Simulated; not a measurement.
# Charge state +1 of H_i (bond centre, by O) in YOF (R-3m)

One charge state (+1) of a hydrogen interstitial in YOF (R-3m), run in a cell of 36 host atoms with 1 H put in.

Method: plane-wave PAW DFT, PBEsol and LDA; relaxation and single points of a defect supercell at fixed charge in a uniform background.

## (1) The starting structure

The cell holds 37 atoms: 12 Y, 12 O, 12 F and 1 H. Cell: a = 7.548 Å, b = 11.323 Å, c = 6.641 Å, α = 73.5°, β = 73.5°, γ = 60.0°. It derives from YOF (space group R-3m). Nearest the centre at fractional (0.280, 0.520, 0.819): H37 at 0.00 Å, Y8 at 1.12 Å, O9 at 1.13 Å, O10 at 2.26 Å, F30 at 2.30 Å, F18 at 2.30 Å, Y7 at 2.76 Å, Y2 at 2.90 Å. The cell carries charge +1.

Structure file:

```xyz
37
Lattice="-3.7742 6.5371 0.0000 -11.3226 0.0000 0.0000 -1.8871 1.0895 6.2730" Properties=species:S:1:pos:R:3 pbc="T T T"
Y    -1.8871    1.0895    1.4039
Y    -5.6613    3.2685    4.8691
O    -3.7742    2.1790    5.4236
O    -3.7742    2.1790    0.8494
F    -5.6613    3.2685    2.4492
F    -1.8871    1.0895    3.8238
Y    -5.6613    1.0895    1.4039
Y    -9.4355    3.2685    4.8691
O    -7.5484    2.1790    5.4236
O    -7.5484    2.1790    0.8494
F    -9.4355    3.2685    2.4492
F    -5.6613    1.0895    3.8238
Y    -9.4355    1.0895    1.4039
Y   -13.2096    3.2685    4.8691
O   -11.3226    2.1790    5.4236
O   -11.3226    2.1790    0.8494
F   -13.2096    3.2685    2.4492
F    -9.4355    1.0895    3.8238
Y    -3.7742    4.3581    1.4039
Y    -7.5484    6.5371    4.8691
O    -5.6613    5.4476    5.4236
O    -5.6613    5.4476    0.8494
F    -7.5484    6.5371    2.4492
F    -3.7742    4.3581    3.8238
Y    -7.5484    4.3581    1.4039
Y   -11.3226    6.5371    4.8691
O    -9.4355    5.4476    5.4236
O    -9.4355    5.4476    0.8494
F   -11.3226    6.5371    2.4492
F    -7.5484    4.3581    3.8238
Y   -11.3226    4.3581    1.4039
Y   -15.0967    6.5371    4.8691
O   -13.2096    5.4476    5.4236
O   -13.2096    5.4476    0.8494
F   -15.0967    6.5371    2.4492
F   -11.3226    4.3581    3.8238
H    -8.4919    2.7238    5.1401
```

Known beforehand: the electronic dielectric constant, (3.57, 3.57, 3.31), and the static one, (13.25, 13.25, 12.58), computed on the host (DFPT, PBEsol).

The cell's shortest repeat is 6.6 Å.

## (2) Geometry, PBEsol

Each atom starts 0.05 Å or so off its site in a random direction. Forces are taken at the zone centre alone. The cell holds 1 electron fewer than the neutral one, with a uniform background that keeps it neutral on the whole.

qp1.relax/input.yaml

```yaml
crystal:
  lattice:
    - [-3.7741852, 6.53708052, 0.0]
    - [-11.32255559, 0.0, 0.0]
    - [-1.8870926, 1.08951342, 6.27299346]
  atoms:
    - { symbol: "Y", position: [0.12936744, 0.08624496, 0.22379538] }
    - { symbol: "Y", position: [0.37063256, 0.24708838, 0.77620462] }
    - { symbol: O, position: [0.1892345, 0.12615633, 0.86459301] }
    - { symbol: O, position: [0.3107655, 0.207177, 0.13540699] }
    - { symbol: F, position: [0.43492758, 0.28995172, 0.3904345] }
    - { symbol: F, position: [0.06507242, 0.04338161, 0.6095655] }
    - { symbol: "Y", position: [0.12936744, 0.41957829, 0.22379538] }
    - { symbol: "Y", position: [0.37063256, 0.58042171, 0.77620462] }
    - { symbol: O, position: [0.1892345, 0.45948967, 0.86459301] }
    - { symbol: O, position: [0.3107655, 0.54051033, 0.13540699] }
    - { symbol: F, position: [0.43492758, 0.62328506, 0.3904345] }
    - { symbol: F, position: [0.06507242, 0.37671494, 0.6095655] }
    - { symbol: "Y", position: [0.12936744, 0.75291162, 0.22379538] }
    - { symbol: "Y", position: [0.37063256, 0.91375504, 0.77620462] }
    - { symbol: O, position: [0.1892345, 0.792823, 0.86459301] }
    - { symbol: O, position: [0.3107655, 0.87384367, 0.13540699] }
    - { symbol: F, position: [0.43492758, 0.95661839, 0.3904345] }
    - { symbol: F, position: [0.06507242, 0.71004828, 0.6095655] }
    - { symbol: "Y", position: [0.62936744, 0.08624496, 0.22379538] }
    - { symbol: "Y", position: [0.87063256, 0.24708838, 0.77620462] }
    - { symbol: O, position: [0.6892345, 0.12615633, 0.86459301] }
    - { symbol: O, position: [0.8107655, 0.207177, 0.13540699] }
    - { symbol: F, position: [0.93492758, 0.28995172, 0.3904345] }
    - { symbol: F, position: [0.56507242, 0.04338161, 0.6095655] }
    - { symbol: "Y", position: [0.62936744, 0.41957829, 0.22379538] }
    - { symbol: "Y", position: [0.87063256, 0.58042171, 0.77620462] }
    - { symbol: O, position: [0.6892345, 0.45948967, 0.86459301] }
    - { symbol: O, position: [0.8107655, 0.54051033, 0.13540699] }
    - { symbol: F, position: [0.93492758, 0.62328506, 0.3904345] }
    - { symbol: F, position: [0.56507242, 0.37671494, 0.6095655] }
    - { symbol: "Y", position: [0.62936744, 0.75291162, 0.22379538] }
    - { symbol: "Y", position: [0.87063256, 0.91375504, 0.77620462] }
    - { symbol: O, position: [0.6892345, 0.792823, 0.86459301] }
    - { symbol: O, position: [0.8107655, 0.87384367, 0.13540699] }
    - { symbol: F, position: [0.93492758, 0.95661839, 0.3904345] }
    - { symbol: F, position: [0.56507242, 0.71004828, 0.6095655] }
    - { symbol: H, position: [0.280101, 0.520067, 0.819394] }
  host:
    repeats: [2, 3, 1]
    atoms:
      - { symbol: "Y", position: [0.25873487, 0.25873487, 0.22379538] }
      - { symbol: "Y", position: [0.74126513, 0.74126513, 0.77620462] }
      - { symbol: O, position: [0.378469, 0.378469, 0.86459301] }
      - { symbol: O, position: [0.621531, 0.621531, 0.13540699] }
      - { symbol: F, position: [0.86985517, 0.86985517, 0.3904345] }
      - { symbol: F, position: [0.13014483, 0.13014483, 0.6095655] }
total_charge: 1
basis:
  ecutwfc: 420
  xc_grid: 2
hamiltonian:
  xc: pbesol
kpoints:
  mp_grid: { grid: [1, 1, 1] }
scf:
  occupations: { method: fixed }
  max_iter: 80
output:
  forces: true
  charged_corrections:
    epsilon: [3.57, 3.57, 3.31]
    static_epsilon: [13.25, 13.25, 12.58]
    defect_position: [0.280101, 0.520067, 0.819394]
relax:
  f_tol: 0.03
  max_steps: 80
  random_displacement: { amplitude: 0.05, seed: 5824 }
checkpoint:
  write: "../qp1.relax.run"
  compress: false
  write_wavefunctions: true
  write_every: 100000
```

Run with:

```sh
$ dft run input.yaml --threads 2 --pin off --max-ram 3768MiB --backend cpu --events-out ev --progress --plain --runs-dir out
```

Numbers of over 12 decimals in the logs are rounded to 6 here.

Log:

```text
[... repeated set-up lines and file paths are left out, and long positions are rounded to six places ...]
Engine: dft, aarch64-unknown-linux-gnu
Pseudopotentials: kind: paw
Pseudopotential: Y, paw, valence charge 11, recommended cutoff 420 eV (normal), Y.paw
Pseudopotential: O, paw, valence charge 6, recommended cutoff 420 eV (normal), O.paw
Pseudopotential: F, paw, valence charge 7, recommended cutoff 420 eV (normal), F.paw
Pseudopotential: H, paw, valence charge 1, recommended cutoff 420 eV (normal), H.paw
Functional definition: PBEsol
  exchange = pbesol_x
  correlation = pbesol_c
Crystal: 37 atoms, lattice volume = 464.305 Å³
Basis set: ecut = 420 eV, 9063 PW (Γ), exchange–correlation on 108×160×90 points (8 copies of the dense FFT grid, shifted against one another)
Bands: 181, of which v1, the nominal top of the filled ones, is band 144 counted from 1 (143 counted from 0)
Symmetry: 1 space group operations
k-points: 1
Non-local potential: Y, projectors of the file, l = 0: 3, l = 1: 2, l = 2: 2, l = 3: 1
Non-local potential: O, projectors of the file, l = 0: 2, l = 1: 2, l = 2: 1
Non-local potential: F, projectors of the file, l = 0: 2, l = 1: 2, l = 2: 1
Non-local potential: H, projectors of the file, l = 0: 2, l = 1: 1
PAW form: soft (Blöchl's): semilocal exchange-correlation on the pseudo side does not see the compensation charge
PAW frozen core: Y, regenerated for the run's functional, and the local potential with it (the file was generated under x = pbe(κ = 0.804, μ = 0.219515), c = pbe(β = 0.066725))
PAW frozen core: O, regenerated for the run's functional, and the local potential with it (the file was generated under x = pbe(κ = 0.804, μ = 0.219515), c = pbe(β = 0.066725))
PAW frozen core: F, regenerated for the run's functional, and the local potential with it (the file was generated under x = pbe(κ = 0.804, μ = 0.219515), c = pbe(β = 0.066725))
PAW one-centre angular grid: Y, 590 points (default); XC on 64 Gauss nodes
PAW one-centre angular grid: O, 110 points (default); XC on 64 Gauss nodes
PAW one-centre angular grid: F, 110 points (default); XC on 64 Gauss nodes
PAW one-centre angular grid: H, 110 points (default); XC on 64 Gauss nodes
Initial density: superposition of atomic densities (neutral atoms scaled as one to the charged cell's electrons: chi_scale 0, normalization atom), corrected by the library's trained network
Initial wavefunctions: pseudopotential atomic-orbital guess
Functional: x = pbesol(κ = 0.804, μ = 0.123457), c = pbesol(β = 0.046)
SCF iter   1: F=—  HF=-61969.023012 eV  |F-HF|=—  |Δ(HF+E_count)|=         —  Δρ=1.54e-2  dr2=1.42e0  ethr=1.77e-3  ⟨swp⟩=5.0  Hψ=597  notcnv=0  defer=35
preconditioner: auto → Resta (q_TF=auto, 2.520 Å⁻¹)  ε∞=3.8  [insulator: Δε(μ)=4.015 eV  Ē_g=16.866 eV  n_scr=122 (ndim 8)  ℏωp=28.0 eV  f_vac=0.052  ε∞_Penn≈3.8]
SCF iter   2: F=—  HF=-61968.677418 eV  |F-HF|=—  |Δ(HF+E_count)|=   3.46e-1  Δρ=6.72e-3  dr2=2.36e-1  ethr=4.92e-4  ⟨swp⟩=3.0  Hψ=329  notcnv=0  defer=35
SCF iter   3: F=—  HF=-61968.619068 eV  |F-HF|=—  |Δ(HF+E_count)|=   5.84e-2  Δρ=2.96e-3  dr2=5.96e-2  ethr=8.19e-5  ⟨swp⟩=3.0  Hψ=328  notcnv=0  defer=35
SCF iter   4: F=—  HF=-61968.603271 eV  |F-HF|=—  |Δ(HF+E_count)|=   1.58e-2  Δρ=9.81e-4  dr2=4.31e-3  ethr=2.07e-5  ⟨swp⟩=3.0  Hψ=289  notcnv=0  defer=35
SCF iter   5: F=—  HF=-61968.603709 eV  |F-HF|=—  |Δ(HF+E_count)|=   4.38e-4  Δρ=6.42e-4  dr2=1.49e-3  ethr=1.50e-6  ⟨swp⟩=2.0  Hψ=278  notcnv=0  defer=35
SCF iter   6: F=—  HF=-61968.603492 eV  |F-HF|=—  |Δ(HF+E_count)|=   2.17e-4  Δρ=1.47e-4  dr2=7.51e-5  ethr=5.17e-7  ⟨swp⟩=2.0  Hψ=272  notcnv=0  defer=35
SCF iter   7: F=—  HF=-61968.603540 eV  |F-HF|=—  |Δ(HF+E_count)|=   4.77e-5  Δρ=9.04e-5  dr2=2.69e-5  ethr=7.81e-9  ⟨swp⟩=4.0  Hψ=603  notcnv=0
SCF iter   8: F=-61968.603541 eV  HF=-61968.603539 eV  |F-HF|=1.46e-6  |Δ(HF+E_count)|=   1.07e-6  Δρ=1.96e-5  dr2=1.68e-6  ethr=7.81e-9  ⟨swp⟩=4.0  Hψ=519  notcnv=0
SCF 1 converged in 8 iterations: F = -61968.603541 eV  dr2 = 1.68e-6
  greatest PAW one-centre occupation: 0.993 electrons in one spin orbital (limit 2), on the Y atom at site 18 (counted from 0), in its partial waves of l = 0
relax step   1: F+E_penalty+E_count = -61968.60354050 eV  Δ(F+E_penalty+E_count) = +0.000e0 eV  max|allowed force component| = 2.771e1 eV/Å  Δτ_max = 0.0000 Å  (8 SCF iters, dr2 threshold 2.25e-5 eV, accepted)
[... the SCF cycles and remarks between the steps are left out from here to the last step ...]
relax step   2: F+E_penalty+E_count = -61975.19403426 eV  Δ(F+E_penalty+E_count) = -6.590e0 eV  max|allowed force component| = 1.148e1 eV/Å  Δτ_max = 0.1985 Å  (7 SCF iters, dr2 threshold 1.00e-4 eV, accepted)
relax step   3: F+E_penalty+E_count = -61977.24876544 eV  Δ(F+E_penalty+E_count) = -2.055e0 eV  max|allowed force component| = 2.631e0 eV/Å  Δτ_max = 0.1961 Å  (6 SCF iters, dr2 threshold 1.00e-4 eV, accepted)
relax step   4: F+E_penalty+E_count = -61977.89904987 eV  Δ(F+E_penalty+E_count) = -6.503e-1 eV  max|allowed force component| = 9.069e-1 eV/Å  Δτ_max = 0.1768 Å  (6 SCF iters, dr2 threshold 1.00e-4 eV, accepted)
relax step   5: F+E_penalty+E_count = -61978.14951091 eV  Δ(F+E_penalty+E_count) = -2.505e-1 eV  max|allowed force component| = 7.700e-1 eV/Å  Δτ_max = 0.1967 Å  (6 SCF iters, dr2 threshold 5.14e-5 eV, accepted)
relax step   6: F+E_penalty+E_count = -61978.32495095 eV  Δ(F+E_penalty+E_count) = -1.754e-1 eV  max|allowed force component| = 8.042e-1 eV/Å  Δτ_max = 0.2000 Å  (6 SCF iters, dr2 threshold 7.04e-5 eV, accepted)
relax step   7: F+E_penalty+E_count = -61978.47340000 eV  Δ(F+E_penalty+E_count) = -1.484e-1 eV  max|allowed force component| = 1.069e0 eV/Å  Δτ_max = 0.1955 Å  (6 SCF iters, dr2 threshold 1.00e-4 eV, accepted)
relax step   8: F+E_penalty+E_count = -61978.71515041 eV  Δ(F+E_penalty+E_count) = -2.418e-1 eV  max|allowed force component| = 9.498e-1 eV/Å  Δτ_max = 0.2000 Å  (6 SCF iters, dr2 threshold 1.00e-4 eV, accepted)
relax step   9: F+E_penalty+E_count = -61978.83088419 eV  Δ(F+E_penalty+E_count) = -1.157e-1 eV  max|allowed force component| = 1.567e0 eV/Å  Δτ_max = 0.1956 Å  (6 SCF iters, dr2 threshold 1.00e-4 eV, accepted)
relax step  10: F+E_penalty+E_count = -61978.86358781 eV  Δ(F+E_penalty+E_count) = -3.270e-2 eV  max|allowed force component| = 1.036e0 eV/Å  Δτ_max = 0.1079 Å  (6 SCF iters, dr2 threshold 1.00e-4 eV, accepted)
relax step  11: F+E_penalty+E_count = -61978.93232996 eV  Δ(F+E_penalty+E_count) = -6.874e-2 eV  max|allowed force component| = 6.711e-1 eV/Å  Δτ_max = 0.1956 Å  (6 SCF iters, dr2 threshold 1.00e-4 eV, accepted)
relax step  12: F+E_penalty+E_count = -61978.94510862 eV  Δ(F+E_penalty+E_count) = -1.278e-2 eV  max|allowed force component| = 2.799e-1 eV/Å  Δτ_max = 0.0446 Å  (5 SCF iters, dr2 threshold 1.00e-4 eV, accepted)
relax step  13: F+E_penalty+E_count = -61978.95225854 eV  Δ(F+E_penalty+E_count) = -7.150e-3 eV  max|allowed force component| = 2.648e-2 eV/Å  Δτ_max = 0.0245 Å  (4 SCF iters, dr2 threshold 1.36e-5 eV, accepted)
iter 1 solved again at ethr=4.16e-9 eV; its pass at ethr=3.10e-3 eV (dr2=1.20e-5 eV) is discarded
SCF iter   1: F=—  HF=-61978.952304 eV  |F-HF|=—  |Δ(HF+E_count)|=         —  Δρ=6.68e-5  dr2=1.20e-5  ethr=4.16e-9  ⟨swp⟩=1.0  Hψ=435  notcnv=0  defer=31
SCF iter   2: F=—  HF=-61978.952260 eV  |F-HF|=—  |Δ(HF+E_count)|=   4.41e-5  Δρ=3.53e-5  dr2=3.96e-6  ethr=4.16e-9  ⟨swp⟩=2.0  Hψ=294  notcnv=0  defer=31
SCF iter   3: F=—  HF=-61978.952261 eV  |F-HF|=—  |Δ(HF+E_count)|=   8.75e-7  Δρ=1.91e-5  dr2=1.49e-6  ethr=1.38e-9  ⟨swp⟩=2.0  Hψ=233  notcnv=0  defer=31
SCF iter   4: F=-61978.952261 eV  HF=-61978.952261 eV  |F-HF|=2.90e-8  |Δ(HF+E_count)|=   1.02e-8  Δρ=3.63e-6  dr2=5.12e-8  ethr=3.47e-11  ⟨swp⟩=3.0  Hψ=645  notcnv=0
SCF 14 converged in 4 iterations: F = -61978.952261 eV  dr2 = 5.12e-8
relax step  14: F+E_penalty+E_count = -61978.95226113 eV  Δ(F+E_penalty+E_count) = -2.596e-6 eV  max|allowed force component| = 2.690e-2 eV/Å  Δτ_max = 0.0000 Å  (4 SCF iters, accepted)
NSCF: frozen V_eff on 1 k-points
the band table was solved once a step of the walk had ended and its energy, with any forces and stress, was formed, with the checks that follow a solve (818 applications of the Hamiltonian). They found nothing against the state; [...]
SCF converged after 4 iterations
Free energy (F): -61978.952261 eV
Harris-Foulkes:  -61978.952261 eV  (|F-HF|=2.90e-8)
Internal energy: -61978.952261 eV  (E = F + TS)
E sigma→0 (E₀):  -61978.952261 eV
Fermi energy:    8.242767 eV
--- Per-component energies (eV) ---
  E_band       = -1201.508149
  E_kinetic    = 8277.084982
  E_local      = -16254.935091  (includes V_loc(G=0)·N_el)
  E_nonlocal   = 2078.062973
  E_hartree    = 5666.756692
  E_xc         = -3910.911153
  E_vxc        = -4760.185536  (∫ρ·V_xc dr)
  E_paw        = -37434.721804  (= ΣΔE_a)
  E_vpaw       = -1875.099344  (= ΣTr[D̂ρ^β])
  E_aug_tail   = 0.052780  (compensation charges beyond the density's cutoff)
  E_ewald      = -20403.059680
  E_core_change = 2.718040  (= ΣΔE_core)
  E_smearing   = -0.000000  (= −TS)
  E_closure    = -0.000000  (closes the sum)
  E_deformation_potential = 18.668717  (in the stress; not in F)
  Σ components = -61978.952261   (vs F -61978.952261, Δ=0.00e0)
--- Forces (eV/Å), atoms counted from 1 ---
  atom   1  Y      0.00412440    -0.01753130     0.00408678
  atom   2  Y     -0.01128976    -0.00120897    -0.01636861
  atom   3  O     -0.00234422     0.00020189     0.00998794
  atom   4  O     -0.00241373     0.00381814    -0.00077630
  atom   5  F     -0.00827218     0.00521359     0.00729549
  atom   6  F     -0.00635168    -0.00333398     0.00411243
  atom   7  Y     -0.01107433    -0.00539137     0.02689881
  atom   8  Y     -0.02615514     0.01747137    -0.02037895
  atom   9  O      0.00912751     0.00279227    -0.02603811
  atom  10  O      0.00868019    -0.00168281    -0.01316814
  atom  11  F      0.00372417    -0.00837509     0.00322230
  atom  12  F      0.00883239    -0.00608160    -0.00327923
  atom  13  Y      0.00497026     0.00507223    -0.01010424
  atom  14  Y      0.02582751     0.01482092     0.00115153
  atom  15  O     -0.00634280    -0.00817001     0.00096588
  atom  16  O     -0.00475623     0.00620187    -0.00458314
  atom  17  F     -0.00273382     0.00494724    -0.00350045
  atom  18  F     -0.00156256    -0.00081382     0.00967639
  atom  19  Y     -0.00390298    -0.00743587    -0.00484813
  atom  20  Y      0.00508658     0.00211503     0.01198593
  atom  21  O      0.00463844     0.00539860     0.00315744
  atom  22  O     -0.00501213    -0.00186270    -0.00028370
  atom  23  F      0.01199251     0.00241132    -0.01013535
  atom  24  F      0.00166407     0.00225661     0.00071024
  atom  25  Y      0.00453879    -0.00902661    -0.00514651
  atom  26  Y     -0.00302004    -0.02226196    -0.01008856
  atom  27  O     -0.00758557     0.01230316     0.01563181
  atom  28  O      0.00675337     0.00296605    -0.00987171
  atom  29  F     -0.01596834     0.00510678     0.00216031
  atom  30  F     -0.00092793    -0.00572266     0.00930251
  atom  31  Y      0.01337846    -0.00343905     0.00740483
  atom  32  Y      0.00742627     0.00697710    -0.00257821
  atom  33  O     -0.00791094    -0.00474197    -0.00196731
  atom  34  O      0.00013145    -0.00238159     0.00586039
  atom  35  F     -0.00286011    -0.00409953     0.00191022
  atom  36  F     -0.00486158     0.00131826     0.00003663
  atom  37  H      0.01453305     0.01231464     0.01763197
  max |Σ_I F_I| component: 1.46e-4 eV/Å
--- Charged-cell corrections in eV (Makov–Payne, q = +1.000 e, ε = [13.250, 13.250, 12.580]) ---
  F (periodic)     = -61978.952261  (uncorrected; the corrections below are reported, never added to it)
  E_corr1          = +0.195593  (monopole, q²α_M/2ε̄L, of the cell on which ε is isotropic)
  F Makov-Payne    = -61978.756668  (F + E_corr1; no measured alignment; for a localised charge, not one spread in a band: unchecked)
  no potential alignment in this run, which stands beside a crystal: run the host's input off dft write-host-input, and read the two finished runs by dft place-levels (neither reads a slab, a wire or a sheet, whose cell leaves a vacuum)
--- Band table (eV) ---
  k-point 0: bands = ["-31.2576", "-31.0912", "-31.0554", "-31.0498", [... 173 left out ...] "16.3105", "16.3793", "16.5441", "16.7306"]
--- Relaxed structure (14 steps of the walk, 14 accepted, 0 SCFs on fresh bases) ---
  F+E_penalty+E_count = -61978.95226113 eV   max|allowed force component| = 2.690e-2 eV/Å
  atoms:
    - { symbol: Y, position: [0.130633, 0.086721, 0.230099] }
    - { symbol: Y, position: [0.388041, 0.232548, 0.780778] }
    - { symbol: O, position: [0.191994, 0.126437, 0.870387] }
    - { symbol: O, position: [0.308876, 0.216636, 0.134232] }
    - { symbol: F, position: [0.436740, 0.292731, 0.400930] }
    - { symbol: F, position: [0.066424, 0.044380, 0.614726] }
    - { symbol: Y, position: [0.128222, 0.417338, 0.245705] }
    - { symbol: Y, position: [0.379821, 0.589593, 0.780711] }
    - { symbol: O, position: [0.197684, 0.463719, 0.825108] }
    - { symbol: O, position: [0.307462, 0.539537, 0.133913] }
    - { symbol: F, position: [0.440088, 0.621276, 0.391490] }
    - { symbol: F, position: [0.066656, 0.376760, 0.610369] }
    - { symbol: Y, position: [0.130820, 0.753439, 0.229330] }
    - { symbol: Y, position: [0.366900, 0.919607, 0.782064] }
    - { symbol: O, position: [0.194415, 0.794046, 0.871088] }
    - { symbol: O, position: [0.310569, 0.876238, 0.142383] }
    - { symbol: F, position: [0.436214, 0.961534, 0.392190] }
    - { symbol: F, position: [0.069091, 0.710759, 0.615675] }
    - { symbol: Y, position: [0.634243, 0.084830, 0.228011] }
    - { symbol: Y, position: [0.871034, 0.249647, 0.781678] }
    - { symbol: O, position: [0.696532, 0.122699, 0.870367] }
    - { symbol: O, position: [0.810268, 0.209995, 0.138930] }
    - { symbol: F, position: [0.935203, 0.291426, 0.395945] }
    - { symbol: F, position: [0.567844, 0.042790, 0.614020] }
    - { symbol: Y, position: [0.633713, 0.418028, 0.228934] }
    - { symbol: Y, position: [0.850452, 0.592704, 0.780850] }
    - { symbol: O, position: [0.690783, 0.462981, 0.870032] }
    - { symbol: O, position: [0.822267, 0.541056, 0.134849] }
    - { symbol: F, position: [0.938458, 0.623933, 0.401949] }
    - { symbol: F, position: [0.568119, 0.376491, 0.617966] }
    - { symbol: Y, position: [0.630898, 0.754931, 0.225701] }
    - { symbol: Y, position: [0.876842, 0.914026, 0.780203] }
    - { symbol: O, position: [0.687191, 0.796269, 0.868641] }
    - { symbol: O, position: [0.813211, 0.874023, 0.140017] }
    - { symbol: F, position: [0.936198, 0.959031, 0.394059] }
    - { symbol: F, position: [0.563411, 0.713288, 0.610917] }
    - { symbol: H, position: [0.222575, 0.480885, 0.668741] }
```

The job ended after 51 s (2 threads of Arm Neoverse V2, shared host; peak memory 0.61 GiB).

(Part 1 of 2 ends here.)

[Logs are printed without paths, hosts, clocks, repeated set-up lines and the standing remarks that a program may print on its own settings, such as how far it seeks lower states.]

[Hosts, paths, dates, database ids (printed as entryN), source tags and the programs' standing remarks are cut or masked in the printed files.]

[A defect's name tells the site on which it was built; relaxed atoms can leave that site.]

[For some hosts the program warned that the k-mesh of the response run may be too coarse for force constants and the static dielectric constant; such warnings are not shown here.]
